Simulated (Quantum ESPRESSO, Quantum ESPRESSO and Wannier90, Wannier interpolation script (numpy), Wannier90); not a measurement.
# Nb: intrinsic spin Hall effect

How well does Nb turn a charge current into a spin current?

Calculated with Quantum ESPRESSO and Wannier90; PBE, plane waves, spinors with spin–orbit coupling; Wannier interpolation.

The database entry behind the starting cell differs from later determinations by our own check (about 0.8 % long, hydrogen-cycled sample), so it need not match the best structure at ambient conditions.

**1. The structure**

Symmetry: Im-3m, No. 229, cubic system. Conventional cell: a = 3.328 Å, b = 3.328 Å, c = 3.328 Å, α = 90.00°, β = 90.00°, γ = 90.00°. Nearest to Nb lie 8 Nb at 2.88 Å.

The cell is taken from the Crystallography Open Database. 

**2. SCF on spinors**

Without spin–orbit coupling the spin Hall conductivity of a non-magnetic crystal vanishes, so the run uses two-component states. It also sets the energy scale for the windows of the Wannier step.

File scf.in:

```
&control
  calculation = 'scf', prefix = 'w', outdir = './tmp', pseudo_dir = './pseudo'
/
&system
  ibrav = 0, nat = 1, ntyp = 1
  ecutwfc = 70
  occupations = 'smearing', smearing = 'fd', degauss = 0.003675
  nbnd = 29
  noncolin = .true., lspinorb = .true.
/
&electrons
  conv_thr = 1e-09, mixing_beta = 0.4, mixing_mode = 'plain', electron_maxstep = 100
/
CELL_PARAMETERS angstrom
 -1.66395000 1.66395000 1.66395000
 1.66395000 -1.66395000 1.66395000
 1.66395000 1.66395000 -1.66395000
ATOMIC_SPECIES
 Nb 1.0 Nb.upf
ATOMIC_POSITIONS crystal
 Nb 0.00000000 0.00000000 0.00000000
K_POINTS automatic
 9 9 9 0 0 0
```

Command:

```sh
$ OMP_NUM_THREADS=1 mpirun -n 4 pw.x -nk 4 -in scf.in > scf.out
```

The log of the run:

```text
[excerpt: banner, timings and solver notes left out]
Program PWSCF v.7.5 starts
     bravais-lattice index     =            0
     lattice parameter (alat)  =       5.4463  a.u.
     unit-cell volume          =     124.3591 (a.u.)^3
     number of atoms/cell      =            1
     number of atomic types    =            1
     number of electrons       =        13.00
     number of Kohn-Sham states=           29
     kinetic-energy cutoff     =      70.0000  Ry
     charge density cutoff     =     280.0000  Ry
     scf convergence threshold =      1.0E-09
     mixing beta               =       0.4000
     number of iterations used =            8  plain     mixing
     Exchange-correlation= PBE
                           (   1   4   3   4   0   0   0)
     Non magnetic calculation with spin-orbit
     celldm(1)=   5.446278  celldm(2)=   0.000000  celldm(3)=   0.000000
     celldm(4)=   0.000000  celldm(5)=   0.000000  celldm(6)=   0.000000
     crystal axes: (cart. coord. in units of alat)
               a(1) = (  -0.577350   0.577350   0.577350 )
               a(2) = (   0.577350  -0.577350   0.577350 )
               a(3) = (   0.577350   0.577350  -0.577350 )
     reciprocal axes: (cart. coord. in units 2 pi/alat)
               b(1) = ( -0.000000  0.866025  0.866025 )
               b(2) = (  0.866025 -0.000000  0.866025 )
               b(3) = (  0.866025  0.866025  0.000000 )
     PseudoPot. # 1 for Nb read from file:
     ./pseudo/Nb.upf
     Pseudo is Norm-conserving + core correction, Zval = 13.0
     Generated using ONCVPSP code by D. R. Hamann
     atomic species   valence    mass     pseudopotential
     Nb               13.00     1.00000     Nb( 1.00)
     48 Sym. Ops., with inversion, found
   Cartesian axes
     site n.     atom                  positions (alat units)
         1        Nb     tau(   1) = (   0.0000000   0.0000000   0.0000000  )
     number of k points=    35  Fermi-Dirac smearing, width (Ry)=  0.0037
                       cart. coord. in units 2pi/alat
        k(    1) = (   0.0000000   0.0000000   0.0000000), wk =   0.0013717
        k(    2) = (   0.0962250   0.0962250   0.0000000), wk =   0.0164609
        k(    3) = (   0.1924501   0.1924501   0.0000000), wk =   0.0164609
        k(    4) = (   0.2886751   0.2886751   0.0000000), wk =   0.0164609
        k(    5) = (   0.3849002   0.3849002   0.0000000), wk =   0.0164609
        k(    6) = (   0.1924501   0.0962250   0.0962250), wk =   0.0329218
        k(    7) = (   0.2886751   0.1924501   0.0962250), wk =   0.0658436
        k(    8) = (   0.3849002   0.2886751   0.0962250), wk =   0.0658436
[... cut ...]
    22.4847  22.4847  26.6429  26.6429  28.0369  28.0369  29.8562  29.8562
    35.4697  35.4697  36.3816  36.3816  39.8329
          k =-0.0000-0.0000 0.5774 (  1228 PWs)   bands (ev):
   -36.5194 -36.5194 -14.3191 -14.3191 -12.3100 -12.3100 -12.1790 -12.1790
    15.1118  15.1118  15.2097  15.2097  19.6101  19.6101  19.7525  19.7525
    21.3238  21.3238  23.1200  23.1200  31.8758  31.8758  32.2344  32.2344
    33.3226  33.3226  36.5583  36.5583  42.3148
          k = 0.0000-0.0962 0.6736 (  1234 PWs)   bands (ev):
   -36.4803 -36.4803 -14.3925 -14.3925 -12.4106 -12.4106 -12.2378 -12.2378
    14.5847  14.5847  14.8399  14.8399  20.0039  20.0039  20.3328  20.3328
    22.7939  22.7939  25.0980  25.0980  28.8590  28.8590  29.8273  29.8273
    35.3553  35.3553  36.8404  36.8404  39.7137
          k =-0.7698-0.0962-0.0962 (  1222 PWs)   bands (ev):
   -36.4620 -36.4620 -14.4212 -14.4212 -12.4349 -12.4349 -12.2874 -12.2874
    14.4216  14.4216  14.4342  14.4342  20.1006  20.1006  22.2634  22.2634
    22.2733  22.2733  27.1431  27.1431  27.5036  27.5036  27.7666  27.7666
    36.9942  37.0054  37.0106  37.6228  37.6233
          k = 0.0000 0.0000 0.7698 (  1248 PWs)   bands (ev):
   -36.4447 -36.4447 -14.4461 -14.4461 -12.4059 -12.4059 -12.3855 -12.3855
    14.0601  14.0601  14.1330  14.1330  22.0955  22.0955  22.2323  22.2323
    22.7656  22.7656  25.7558  25.7558  27.3562  27.3562  27.6969  27.6969
    36.0871  36.0871  37.5778  37.5778  37.6022
     the Fermi energy is    17.5265 ev
!    total energy              =    -124.57226050 Ry
     estimated scf accuracy    <          1.0E-10 Ry
     smearing contrib. (-TS)   =      -0.00090012 Ry
     internal energy E=F+TS    =    -124.57136037 Ry
     The total energy is F=E-TS. E is the sum of the following terms:
     one-electron contribution =     -15.82813113 Ry
     hartree contribution      =      15.17808326 Ry
     xc contribution           =     -26.12387277 Ry
     ewald contribution        =     -97.79743974 Ry
     convergence has been achieved in   8 iterations
     XML data file, charge density, pseudopotentials, collected wavefunctions
     Called by init_run:
     Called by electrons:
     Called by c_bands:
     Called by *egterg:
     Called by h_psi:
                                        0.00s GPU  (     297 calls)
     General routines
     Parallel routines
=------------------------------------------------------------------------------=
   JOB DONE.
=------------------------------------------------------------------------------=
=------------------------------------------------------------------------------=
   JOB DONE.
=------------------------------------------------------------------------------=
```

Wall time 7.1 s (4 MPI ranks of Intel Xeon Platinum 8488C (Sapphire Rapids), shared host).

Numbers from this step:

| Quantity | Value |
| --- | --- |
| Fermi energy | 17.53 eV |

The run, held to time reversal, converged; its Fermi energy lies at 17.53 eV on this program's zero.

**3. States along a path**

A path that lies mostly off the mesh serves as the test of the interpolation.

File bands.in:

```
&control
  calculation = 'bands', prefix = 'w', outdir = './tmp', pseudo_dir = './pseudo', verbosity = 'low'
/
&system
  ibrav = 0, nat = 1, ntyp = 1
  ecutwfc = 70
  occupations = 'smearing', smearing = 'fd', degauss = 0.003675
  nbnd = 29
  noncolin = .true., lspinorb = .true.
/
&electrons
  conv_thr = 1e-09, mixing_beta = 0.4, mixing_mode = 'plain', electron_maxstep = 100, diago_full_acc = .true.
/
CELL_PARAMETERS angstrom
 -1.66395000 1.66395000 1.66395000
 1.66395000 -1.66395000 1.66395000
 1.66395000 1.66395000 -1.66395000
ATOMIC_SPECIES
 Nb 1.0 Nb.upf
ATOMIC_POSITIONS crystal
 Nb 0.00000000 0.00000000 0.00000000
K_POINTS crystal_b
6
 0.00000000 0.00000000 0.00000000 10
 0.50000000 -0.50000000 0.50000000 10
 0.00000000 0.00000000 0.50000000 10
 0.00000000 0.00000000 0.00000000 10
 0.25000000 0.25000000 0.25000000 10
 0.50000000 -0.50000000 0.50000000 10
```

Command:

```sh
$ OMP_NUM_THREADS=1 mpirun -n 4 pw.x -nk 4 -in bands.in > bands.out
```

The log of the run:

```text
[excerpt: banner, timings and solver notes left out]
[banner, memory and clock lines left out]
     bravais-lattice index     =            0
     lattice parameter (alat)  =       5.4463  a.u.
     unit-cell volume          =     124.3591 (a.u.)^3
     number of atoms/cell      =            1
     number of atomic types    =            1
     number of electrons       =        13.00
     number of Kohn-Sham states=           29
     kinetic-energy cutoff     =      70.0000  Ry
     charge density cutoff     =     280.0000  Ry
     Exchange-correlation= PBE
[...]
22.8455  22.8455  26.3626  26.3626  26.8490  26.8490  27.0547  27.0547
    36.1402  36.1402  37.5475  37.5475  37.5514
          k = 0.0000 0.8660 0.0000 (  1264 PWs)   bands (ev):
   -36.4349 -36.4349 -14.4621 -14.4621 -12.4140 -12.4140 -12.4140 -12.4140
    13.9259  13.9259  13.9259  13.9259  22.9290  22.9290  22.9290  22.9290
    23.0916  23.0916  26.0129  26.0129  26.6297  26.6297  26.6297  26.6297
    35.7066  35.7066  37.7189  37.7189  37.7189
     XML data file, pseudopotentials, collected wavefunctions
                                        0.00s GPU  (     494 calls)
                                        0.00s GPU  (     494 calls)
```

Elapsed: 7.1 s, on 4 MPI ranks; 28 s of CPU time.

**4. Non-self-consistent run**

This interface needs every point of a uniform mesh, without symmetry, and many empty states for the outer window.

File nscf.in:

```
&control
  calculation = 'nscf', prefix = 'w', outdir = './tmp', pseudo_dir = './pseudo', verbosity = 'low'
/
&system
  ibrav = 0, nat = 1, ntyp = 1
  ecutwfc = 70
  occupations = 'smearing', smearing = 'fd', degauss = 0.003675
  nbnd = 46
  noncolin = .true., lspinorb = .true.
  nosym = .true., noinv = .true.
/
&electrons
  conv_thr = 1e-09, mixing_beta = 0.4, mixing_mode = 'plain', electron_maxstep = 100, diago_full_acc = .true.
/
CELL_PARAMETERS angstrom
 -1.66395000 1.66395000 1.66395000
 1.66395000 -1.66395000 1.66395000
 1.66395000 1.66395000 -1.66395000
ATOMIC_SPECIES
 Nb 1.0 Nb.upf
ATOMIC_POSITIONS crystal
 Nb 0.00000000 0.00000000 0.00000000
K_POINTS crystal
216
 0.0000000000 0.0000000000 0.0000000000 0.00462963
 0.0000000000 0.0000000000 0.1666666667 0.00462963
 0.0000000000 0.0000000000 0.3333333333 0.00462963
 ... (the rest of the uniform mesh)
```

Command:

```sh
$ OMP_NUM_THREADS=1 mpirun -n 4 pw.x -nk 4 -in nscf.in > nscf.out
```

The log of the run:

```text
[excerpt: banner, timings and solver notes left out]
[banner, memory and clock lines left out]
     bravais-lattice index     =            0
     lattice parameter (alat)  =       5.4463  a.u.
     unit-cell volume          =     124.3591 (a.u.)^3
     number of atoms/cell      =            1
     number of atomic types    =            1
     number of electrons       =        13.00
     number of Kohn-Sham states=           46
     kinetic-energy cutoff     =      70.0000  Ry
     charge density cutoff     =     280.0000  Ry
[...]
Dense  grid:     9909 G-vectors     FFT dimensions: (  30,  30,  30)
     The potential is recalculated from file :
     ./tmp/w.save/charge-density
     Starting wfcs are   20 randomized atomic wfcs +   26 random wfcs
     Band Structure Calculation
     End of band structure calculation
     Number of k-points >= 100: set verbosity='high' to print the bands.
     the Fermi energy is    17.5909 ev
     (compare with:    17.5265 eV, computed in scf)
     XML data file, pseudopotentials, collected wavefunctions
                                        0.00s GPU  (    1909 calls)
                                        0.00s GPU  (    1909 calls)
```

Wall time 49 s (4 MPI ranks); 3.2 min of CPU time.

**5. Overlaps, projections and spin matrices**

Overlaps between neighbouring points give spreads and the position operator; the spin matrices serve the spin current.

File pw2wan.in:

```
&inputpp
  outdir = './tmp', prefix = 'w', seedname = 'w'
  write_mmn = .true., write_amn = .true., write_spn = .true., spn_formatted = .true.
/
```

Command:

```sh
$ OMP_NUM_THREADS=1 mpirun -n 4 pw2wannier90.x -in pw2wan.in > pw2wannier90.out
```

The log of the run:

```text
[excerpt: banner, timings and solver notes left out]
[banner, memory and clock lines left out]
     Reading nscf_save data
     ./tmp/w.save/
     IMPORTANT: XC functional enforced from input :
     Exchange-correlation= PBE
                           (   1   4   3   4   0   0   0)
     Any further DFT definition will be discarded
     Please, verify this is what you really want
     Reading collected, re-writing distributed wavefunctions
      Spin CASE ( non-collinear )
  Wannier mode is: standalone
  -----------------
  *** Reading nnkp
  -----------------
[...]
0.000000    0.000000    0.000000  1  1  1    1.000000
[... cut ...]
  *** Compute  A projections
  Number of local k points =      216
  AMN calculated
  ---------------
  *** Compute  M
  ---------------
  Number of local k points =      216
  MMN calculated
  ------------------
  *** Compute  Spin
  ------------------
  Number of local k points =      216
  SPIN calculated
  *** Orbital terms are not computed
  *** SHC terms are not computed
  ----------------
  *** Write bands
  ----------------
  *** Plot info is not printed
  *** Parity info is not printed
  ------------
  *** Stop pp
  ------------
     Internal routines:
     Internal routines:
```

Wall time 20 s (4 MPI ranks).

**6. Wannier90**

The subspace is chosen for smoothness across the zone with the frozen states kept; with no localisation steps the functions are the projections of the trial orbitals on that subspace.

File w.win:

```
num_wann = 18
num_bands = 38
exclude_bands = 1-8
dis_win_max = 55.27
dis_froz_max = 20.53
dis_num_iter = 100
dis_conv_tol = 1e-7
dis_mix_ratio = 0.8
num_iter = 0
conv_tol = 1e-6
conv_window = 4
num_print_cycles = 50
guiding_centres = true
spinors = true
spn_formatted = true
write_u_matrices = true
begin projections
f=0.000000,0.000000,0.000000:s;p;d
end projections
begin unit_cell_cart
ang
 -1.66395000 1.66395000 1.66395000
 1.66395000 -1.66395000 1.66395000
 1.66395000 1.66395000 -1.66395000
end unit_cell_cart
begin atoms_frac
Nb 0.00000000 0.00000000 0.00000000
end atoms_frac
mp_grid = 6 6 6
begin kpoints
 0.0000000000 0.0000000000 0.0000000000
 0.0000000000 0.0000000000 0.1666666667
 0.0000000000 0.0000000000 0.3333333333
 ... (the rest of the uniform mesh)
end kpoints
```

Command:

```sh
$ OMP_NUM_THREADS=1 mpirun -n 4 wannier90.x w > wannier90.out
```

The log of the run:

```text
[excerpt: banners, tables of k-points and intermediate centres left out]
                                    SYSTEM
                                    ------
                              Lattice Vectors (Ang)
                    a_1    -1.663950   1.663950   1.663950
                    a_2     1.663950  -1.663950   1.663950
                    a_3     1.663950   1.663950  -1.663950
                   Unit Cell Volume:      18.42811  (Ang^3)
                        Reciprocal-Space Vectors (Ang^-1)
                    b_1    -0.000000   1.888033   1.888033
                    b_2     1.888033  -0.000000   1.888033
                    b_3     1.888033   1.888033   0.000000
 *----------------------------------------------------------------------------*
 |   Site       Fractional Coordinate          Cartesian Coordinate (Ang)     |
 +----------------------------------------------------------------------------+
 | nb   1   0.00000   0.00000   0.00000   |    0.00000   0.00000   0.00000    |
 *----------------------------------------------------------------------------*
                                ------------
                                K-POINT GRID
                                ------------
             Grid size =  6 x  6 x  6      Total points =  216
 *---------------------------------- MAIN ------------------------------------*
 |  Number of Wannier Functions               :                18             |
 |  Number of Objective Wannier Functions     :                18             |
 |  Number of input Bloch states              :                38             |
 |  Output verbosity (1=low, 5=high)          :                 1             |
[... cut ...]
 |  Iter     Omega_I(i-1)      Omega_I(i)      Delta (frac.)    Time   |<-- DIS
 +---------------------------------------------------------------------+<-- DIS
[... further iterations ...]
             <<<      Delta < 1.000E-07  over  3 iterations     >>>
             <<< Disentanglement convergence criteria satisfied >>>
        Final Omega_I    18.28963252 (Ang^2)
 +----------------------------------------------------------------------------+
 Writing checkpoint file w.chk... done
 *------------------------------- WANNIERISE ---------------------------------*
[... further iterations ...]
 | Iter  Delta Spread     RMS Gradient      Spread (Ang^2)  |<-- CONV
 +--------------------------------------------------------------------+<-- CONV
 Initial State
      0     0.309E+02     0.0000000000       30.9436839659  <-- CONV
 Final State
  WF centre and spread    1  ( -0.000000,  0.000000, -0.000000 )     2.37635126
  WF centre and spread    2  (  0.000000, -0.000000, -0.000000 )     2.37635126
  WF centre and spread    3  ( -0.000000, -0.000000,  0.000000 )     2.50577372
  WF centre and spread    4  ( -0.000000, -0.000000,  0.000000 )     2.50577372
  WF centre and spread    5  (  0.000000,  0.000000, -0.000000 )     2.50578846
  WF centre and spread    6  ( -0.000000,  0.000000,  0.000000 )     2.50578846
  WF centre and spread    7  ( -0.000000, -0.000000, -0.000000 )     2.50578846
  WF centre and spread    8  (  0.000000,  0.000000, -0.000000 )     2.50578846
  WF centre and spread    9  ( -0.000000, -0.000000, -0.000000 )     1.22747082
  WF centre and spread   10  ( -0.000000, -0.000000,  0.000000 )     1.22747082
  WF centre and spread   11  ( -0.000000,  0.000000, -0.000000 )     1.04106606
  WF centre and spread   12  (  0.000000,  0.000000, -0.000000 )     1.04106606
  WF centre and spread   13  ( -0.000000,  0.000000,  0.000000 )     1.04106606
  WF centre and spread   14  (  0.000000,  0.000000, -0.000000 )     1.04106606
  WF centre and spread   15  ( -0.000000,  0.000000, -0.000000 )     1.22747103
  WF centre and spread   16  (  0.000000,  0.000000, -0.000000 )     1.22747103
  WF centre and spread   17  ( -0.000000, -0.000000, -0.000000 )     1.04106611
  WF centre and spread   18  (  0.000000, -0.000000,  0.000000 )     1.04106611
  Sum of centres and spreads (  0.000000, -0.000000,  0.000000 )    30.94368397
         Spreads (Ang^2)       Omega I      =    18.289632518
        ================       Omega D      =     0.000398452
                               Omega OD     =    12.653652996
    Final Spread (Ang^2)       Omega Total  =    30.943683966
 Writing checkpoint file w.chk... done
 *---------------------------------------------------------------------------*
 |                               PLOTTING                                    |
 *---------------------------------------------------------------------------*
 All done: wannier90 exiting
```

Numbers from this step:

* gauge-invariant spread: 18.29 Å²
* diagonal spread: 3.98e-4 Å²
* off-diagonal spread: 12.65 Å²
* total spread: 30.94 Å²

(Continued in part 2 of 2.)

[Logs and program files are shortened in this print: banners, set-up blocks, solver, clock and traceback lines can be left out without a mark of their own.]

[Logs are printed without paths, hosts, clocks, repeated set-up lines and the standing remarks that a program may print on its own settings, such as how far it seeks lower states.]

[Hosts, paths, dates, database ids (printed as entryN), source tags and the programs' standing remarks are cut or masked in the printed files.]

[Where a cell is said to come from a database of computed structures, the database is the Materials Project.]

[Lattice constants of own cells that a recipe calls measured were typed without a cited source.]
